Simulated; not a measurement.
# Charge state 0 of Ca_i (8-fold void) in CaO (Fm-3m), part 2 of 2

Wanted: the geometry of Ca_i (8-fold void) at charge 0 in CaO (Fm-3m), and the states that it brings. We take a cell of 54 host atoms with 1 Ca put in.

Plane-wave PAW DFT, r2SCAN; relaxation and single points of a defect supercell.

So far: The structure; Relaxation, r2SCAN.

## 3. Single point

Level of this step: plane-wave PAW DFT, r2SCAN; single point of a neutral defect supercell on the structure relaxed with r2SCAN; PAW set soft_1.

Defect states can disperse in a cell of this size, so the energy is taken again at a 2×2×2 shifted mesh, on the relaxed structure. This run also reports how far each state near the gap is spread.

The sampling is now a 2×2×2 shifted mesh.

Contents of q0.point/input.yaml:

```yaml
crystal:
  checkpoint: "../q0.relax.run"
  host: checkpoint
basis:
  ecutwfc: 500
  xc_grid: 2
hamiltonian:
  xc: r2scan
  pseudopotentials: { kind: paw, paw: { folder: soft_1 } }
kpoints:
  mp_grid: { grid: [2, 2, 2], shift: [0.5, 0.5, 0.5] }
scf:
  occupations: { method: fermi_dirac, width: 0.01 }
  max_iter: 80
output:
  forces: true
  eigenvalues: true
  charged_corrections:
    epsilon: 3.85
    static_epsilon: 16.67
    defect_position: [0.083333, 0.75, 0.75]
  eigenstates: { localisation: true }
  populations: true
  band_densities: [{ bands: [v1, v1] }, { bands: [c1, c1] }]
  write_density: true
  write_potential: true
  volumetric_format: npy
  elf: true
checkpoint:
  read: "../q0.relax.run"
  write: "../q0.point.run"
  compress: false
  write_wavefunctions: false
  write_every: 100000
```

On the command line:

```sh
$ dft run input.yaml --threads 8 --pin off --max-ram 15073MiB --backend cpu --events-out ev --progress --plain --runs-dir out
```

Numbers of over 12 decimals in the logs are rounded to 6 here.

Log:

```text
[...]
crystal.checkpoint: the structure is that of <dir>, a `relax` run, at its step 12: its result, under r2scan at a charge of 0 e; 55 atoms read, 0 with a starting moment; crystal.structure_sha256 for this input is
[...]
Crystal: 55 atoms, lattice volume = 744.345 Å³
Basis set: ecut = 500 eV, 18883 PW (Γ), exchange–correlation on 150×150×150 points (8 copies of the dense FFT grid, shifted against one another)
Bands: 276, of which v1, the nominal top of the filled ones, is band 221 counted from 1 (220 counted from 0)
Symmetry: 1 space group operations
[...]
k-points: 4 of 8 (time reversal used)
[...]
SCF iter   8: F=-66454.137471 eV  HF=-66454.137471 eV  |F-HF|=1.53e-8  |Δ(HF+E_count)|=   1.88e-8  Δρ=2.44e-6  dr2=3.43e-8  dr2_τ=4.50e-9  ethr=2.26e-11  ⟨swp⟩=20.2  Hψ=8443  notcnv=0
SCF 1 converged in 8 iterations: F = -66454.137471 eV  dr2 = 3.43e-8
[...]
SCF converged after 8 iterations
Free energy (F): -66454.137471 eV
[...]
Internal energy: -66454.137465 eV  (E = F + TS)
E sigma→0 (E₀):  -66454.137468 eV
Entropy (-TS):   -0.000006 eV (-0.000 meV/atom)
Fermi energy:    12.198670 eV
[...]
--- Forces (eV/Å), atoms counted from 1 ---
  atom   1  Ca     0.03194563     0.08776990     0.08903959
  atom   2  O      0.00880967    -0.03194641    -0.03257144
  [... 2 atoms left out ...]
  atom   5  Ca     0.02965448    -0.11805428     0.11369638
  [... 6 atoms left out ...]
  atom  12  O     -0.06025445    -0.18021404     0.16383805
  atom  13  Ca     0.02819115     0.11723265    -0.11481558
  [... 2 atoms left out ...]
  atom  16  O     -0.05790883     0.16660075    -0.17987231
  atom  17  Ca    -0.11001099    -0.12905725    -0.12623272
  atom  18  O      0.03768868    -0.19716329    -0.19523744
  [... 14 atoms left out ...]
  atom  33  Ca    -0.06106013    -0.12420635     0.13895910
  [... 1 atom left out ...]
  atom  35  Ca    -0.10512434     0.07450925     0.07370343
  [... 18 atoms left out ...]
  atom  54  O      0.06785997     0.14837668     0.14648604
  atom  55  Ca     0.13960539     0.05388316     0.05376363
  max |Σ_I F_I| component: 1.36e-2 eV/Å
--- Band table (eV) ---
[...]
[... further k-points left out ...]
--- Löwdin populations: 55 sites ---
  site symbol       q [e]
     0     Ca      8.3351
     1      O      7.3650
  [... 2 atoms left out ...]
     4     Ca      8.3042
  [... 6 atoms left out ...]
    11      O      7.3500
    12     Ca      8.3042
  [... 2 atoms left out ...]
    15      O      7.3500
    16     Ca      8.3015
    17      O      7.3498
  [... 14 atoms left out ...]
    32     Ca      8.3359
  [... 1 atom left out ...]
    34     Ca      8.3017
  [... 18 atoms left out ...]
    53      O      7.3503
    54     Ca      8.2342
  spilling = 0.022988 (of n_electrons = 442.000000)
--- Band densities, each state counted as filled ---
  window                                       electrons  max residual (eV)  cut levels
  bands: [v1, v1]                               2.000000             2.7e-9           0
  bands: [c1, c1]                               2.000000             1.7e-4           0
```

The job ended after 1.9 min (8 threads of Arm Neoverse N1, shared host; peak memory 4.9 GiB).

Under r2SCAN at a 2×2×2 shifted mesh the largest force component on this structure is 0.20 eV/Å, so it isn't at rest in these settings.

States next to the filling edge at the first k-point, on the run's own zero (eigenstates.tsv). The participation number counts the atoms that a state is spread over, of 55; bands count from 0.

| spin | band | energy (eV) | occupation | participation | largest share on | share |
| --- | --- | --- | --- | --- | --- | --- |
| both | 215 | 7.387 | 2.00 | 15.0 | O38 | 0.18 |
| both | 216 | 7.406 | 2.00 | 13.8 | O22 | 0.16 |
| both | 217 | 7.505 | 2.00 | 15.7 | O46 | 0.15 |
| both | 218 | 7.625 | 2.00 | 19.6 | O46 | 0.12 |
| both | 219 | 7.628 | 2.00 | 17.6 | O46 | 0.13 |
| both | 220 | 12.100 | 2.00 | 28.3 | Ca55 | 0.11 |
| both | 221 | 12.297 | 0.00 | 39.3 | Ca55 | 0.06 |
| both | 222 | 12.496 | 0.00 | 42.0 | Ca17 | 0.05 |
| both | 223 | 12.705 | 0.00 | 35.3 | Ca35 | 0.08 |
| both | 224 | 12.758 | 0.00 | 36.5 | Ca13 | 0.06 |
| both | 225 | 13.030 | 0.00 | 37.5 | Ca17 | 0.07 |

Under r2SCAN at the first k-point of a 2×2×2 shifted mesh, the highest filled state is spread over 28 of 55 atoms, and the lowest empty one, 0.20 eV above it, is spread over 39 of 55 atoms.

Löwdin populations of the atoms near the centre, and their excess over far atoms of the same element, which can also hold differences between inequivalent host sites (the log counts sites from 0):

| atom | distance from the centre (Å) | electrons | excess |
| --- | --- | --- | --- |
| Ca55 | 0.04 | 8.234 | -0.097 |
| O54 | 2.13 | 7.350 | -0.013 |
| O18 | 2.14 | 7.350 | -0.013 |
| O16 | 2.16 | 7.350 | -0.013 |
| O12 | 2.17 | 7.350 | -0.013 |
| Ca5 | 2.44 | 8.304 | -0.027 |
| Ca13 | 2.44 | 8.304 | -0.027 |
| Ca17 | 2.46 | 8.301 | -0.030 |

Smooth density of the highest filled band in the ac plane at fractional y = 0.750, through the centre, with atoms of Ca within 0.45 Å of it.

Ten steps, logarithmic in the rise over the least value, from '0' (0.01 × 1e-2 Å⁻³) to '9' (3.41 × 1e-2 Å⁻³), each cell a mean:
```
85224444454322223455444431589
86303321355201110145422331268
87511223455420110035543221146
88742234566542111135665541235
79975433566654310134666652245
89999753256666531034666652257
89999876436776654235666764256
66798666765776655555566676467
64477644677666544466444566577
52356543367533321156411233357
52123332125641011135531110146
54222111224554211223443221134
44432211234454320123443321124
44443321234454431023444331013
44444443344444443134444443323
44333445665444444555544444555
53222234565322223466533333456
52000000354200000045311232124
43100000245420000024431111013
44321111234432111123443211123
44432101233443210123454431123
44443310123443320023455443124
44444442233333333234555444565
64344555454333334455555434688
```
Columns run along a (10.2 Å), rows up along c (10.2 Å). Atoms in or near the plane, at fractional coordinates: Ca at (0.09, 0.75).

Smooth density of the lowest empty band in the ac plane at fractional y = 0.750, through the centre, with atoms of Ca within 0.45 Å of it.

Values in units of 1e-2 Å⁻³, 13 rows by 16 columns, each cell a mean:
```
0.7 0.1 0.3 0.3 0.3 0.2 0.1 0.0 0.1 0.2 0.3 0.3 0.3 0.2 0.2 1.1
1.3 0.6 0.1 0.2 0.1 0.3 0.2 0.0 0.0 0.0 0.1 0.2 0.2 0.3 0.1 0.7
2.9 3.0 1.1 0.1 0.1 0.3 0.3 0.1 0.0 0.0 0.1 0.3 0.3 0.2 0.1 0.6
1.9 4.0 3.4 0.9 0.4 0.2 0.3 0.3 0.1 0.1 0.1 0.3 0.5 0.4 0.2 0.5
0.9 1.0 1.4 1.1 1.4 2.0 0.5 0.2 0.1 0.4 0.8 0.2 0.3 0.5 1.1 2.2
0.4 0.1 0.2 0.2 0.2 0.6 0.6 0.1 0.0 0.0 0.4 0.3 0.1 0.1 0.1 0.8
0.6 0.4 0.2 0.1 0.2 0.4 0.6 0.4 0.1 0.1 0.2 0.3 0.2 0.1 0.1 0.4
0.6 0.6 0.5 0.3 0.2 0.5 0.6 0.5 0.3 0.1 0.2 0.2 0.3 0.3 0.2 0.2
0.3 0.2 0.3 0.5 0.4 0.4 0.3 0.3 0.3 0.3 0.3 0.2 0.1 0.2 0.6 0.7
0.2 0.0 0.0 0.0 0.1 0.2 0.1 0.0 0.0 0.0 0.2 0.1 0.0 0.1 0.1 0.3
0.2 0.1 0.0 0.1 0.1 0.1 0.1 0.0 0.0 0.0 0.2 0.3 0.2 0.1 0.0 0.1
0.5 0.4 0.2 0.1 0.1 0.1 0.1 0.1 0.1 0.0 0.2 0.5 0.6 0.5 0.2 0.3
0.4 0.4 0.5 0.5 0.3 0.2 0.2 0.1 0.2 0.3 0.3 0.5 0.6 0.6 0.8 0.9
```
Columns run along a (10.2 Å), rows up along c (10.2 Å). Atoms in or near the plane, at fractional coordinates: Ca at (0.09, 0.75).

Valence density in the ac plane at fractional y = 0.750, through the centre, with atoms of Ca within 0.45 Å of it. It is the smooth field of the valence electrons, not physical close to the nuclei.

Values in e/Å³, 13 rows by 16 columns, each cell a mean:
```
0.3 0.1 0.3 0.3 0.8 1.2 0.3 0.3 0.3 0.6 1.3 0.5 0.2 0.3 0.2 0.4
0.3 0.3 0.6 1.1 0.4 0.3 0.2 0.5 1.0 0.5 0.2 0.2 0.4 1.0 0.6 0.2
2.4 3.4 0.9 0.7 0.5 0.1 0.1 0.1 0.4 0.4 0.1 0.1 0.1 0.5 0.6 0.4
1.5 4.9 3.0 0.4 0.2 0.2 0.1 0.1 0.1 0.5 0.4 0.1 0.1 0.1 0.3 0.2
0.3 0.6 0.9 0.3 0.3 0.8 0.4 0.2 0.2 0.8 1.6 0.5 0.2 0.2 0.6 0.8
0.3 0.2 0.4 0.4 0.2 0.4 0.5 0.5 0.7 0.4 0.5 0.4 0.3 0.7 0.5 0.5
0.1 0.1 0.3 0.5 0.3 0.1 0.1 0.2 0.7 0.6 0.2 0.1 0.2 0.6 0.7 0.2
0.1 0.0 0.1 0.2 0.3 0.1 0.0 0.1 0.2 0.3 0.2 0.1 0.0 0.1 0.3 0.3
0.5 0.1 0.1 0.3 1.1 0.9 0.2 0.1 0.1 0.8 1.2 0.3 0.1 0.1 0.4 1.3
0.8 0.3 0.5 0.4 0.5 0.9 0.3 0.4 0.5 0.4 1.0 0.5 0.3 0.6 0.4 0.8
0.1 0.2 0.6 1.0 0.4 0.1 0.1 0.4 1.0 0.6 0.2 0.1 0.2 0.9 0.9 0.2
0.1 0.0 0.1 0.3 0.3 0.1 0.0 0.1 0.3 0.3 0.1 0.1 0.1 0.2 0.4 0.3
0.2 0.1 0.1 0.2 0.8 0.5 0.1 0.1 0.1 0.7 0.7 0.1 0.1 0.1 0.4 0.7
```
Columns run along a (10.2 Å), rows up along c (10.2 Å). Atoms in or near the plane, at fractional coordinates: Ca at (0.09, 0.75).

From the caveats of place-levels on the r2SCAN run of this state at a 2×2×2 shifted mesh, each cut to its opening words:

- charge 0: its alignment with the host at atomic sites is doubtful: the mean over the far sites moves by -0.0838 eV from their farther parts to their nearer, more than [...]
- charge 0: its displacements don't fall off away from the defect: farther atoms stand 0.016 Å off the host's places

## 4. Results

| Property | Result |
| --- | --- |
| charge | 0 |
| total moment | none, the run has no spin polarisation |
| energy gained in the first finished relaxation of this state as set up | 4.89 eV, from the start as set up |
| largest displacement from the places given at the start | 0.40 Å |
| neighbours of Ca55 | O 2.14, O 2.14, O 2.16, O 2.16, Ca 2.44, Ca 2.44, Ca 2.46, Ca 2.47 Å |
| highest filled state at the first k-point | spread over 28 of 55 atoms |
| lowest empty state at the first k-point | 0.20 eV above it, spread over 39 of 55 atoms |

What this shows: At charge 0 the cell relaxes by 4.89 eV from its start (a figure that depends in part on that start) in its first finished relaxation; after the last one (r2SCAN) atoms stand up to 0.40 Å from the places given at the start; at the first k-point the highest filled state is spread over 28 of 55 atoms and the lowest empty one lies 0.20 eV above it. place-levels (r2SCAN) holds charge 0 at 0 μB (lowest) and 2 μB (0.25 eV over the lowest), and puts (+1/0) at 4.15 eV and (0/−1) at 4.22 eV (with band filling) above the valence top, with a gap of 4.20 eV. The energy fell by 4.887 eV from the randomly displaced start; against the sites as typed, Ca35 ends farthest off, by 0.40 Å, once the mean shift is taken out. Keep in mind: r2SCAN makes the gap too small and tends to spread out bound carriers; force components of up to 0.20 eV/Å remain in a run at the final settings.

[Logs are printed without paths, hosts, clocks, repeated set-up lines and the standing remarks that a program may print on its own settings, such as how far it seeks lower states.]

[Hosts, paths, dates, database ids (printed as entryN), source tags and the programs' standing remarks are cut or masked in the printed files.]

[A defect's name tells the site on which it was built; relaxed atoms can leave that site.]

[For some hosts the program warned that the k-mesh of the response run may be too coarse for force constants and the static dielectric constant; such warnings are not shown here.]
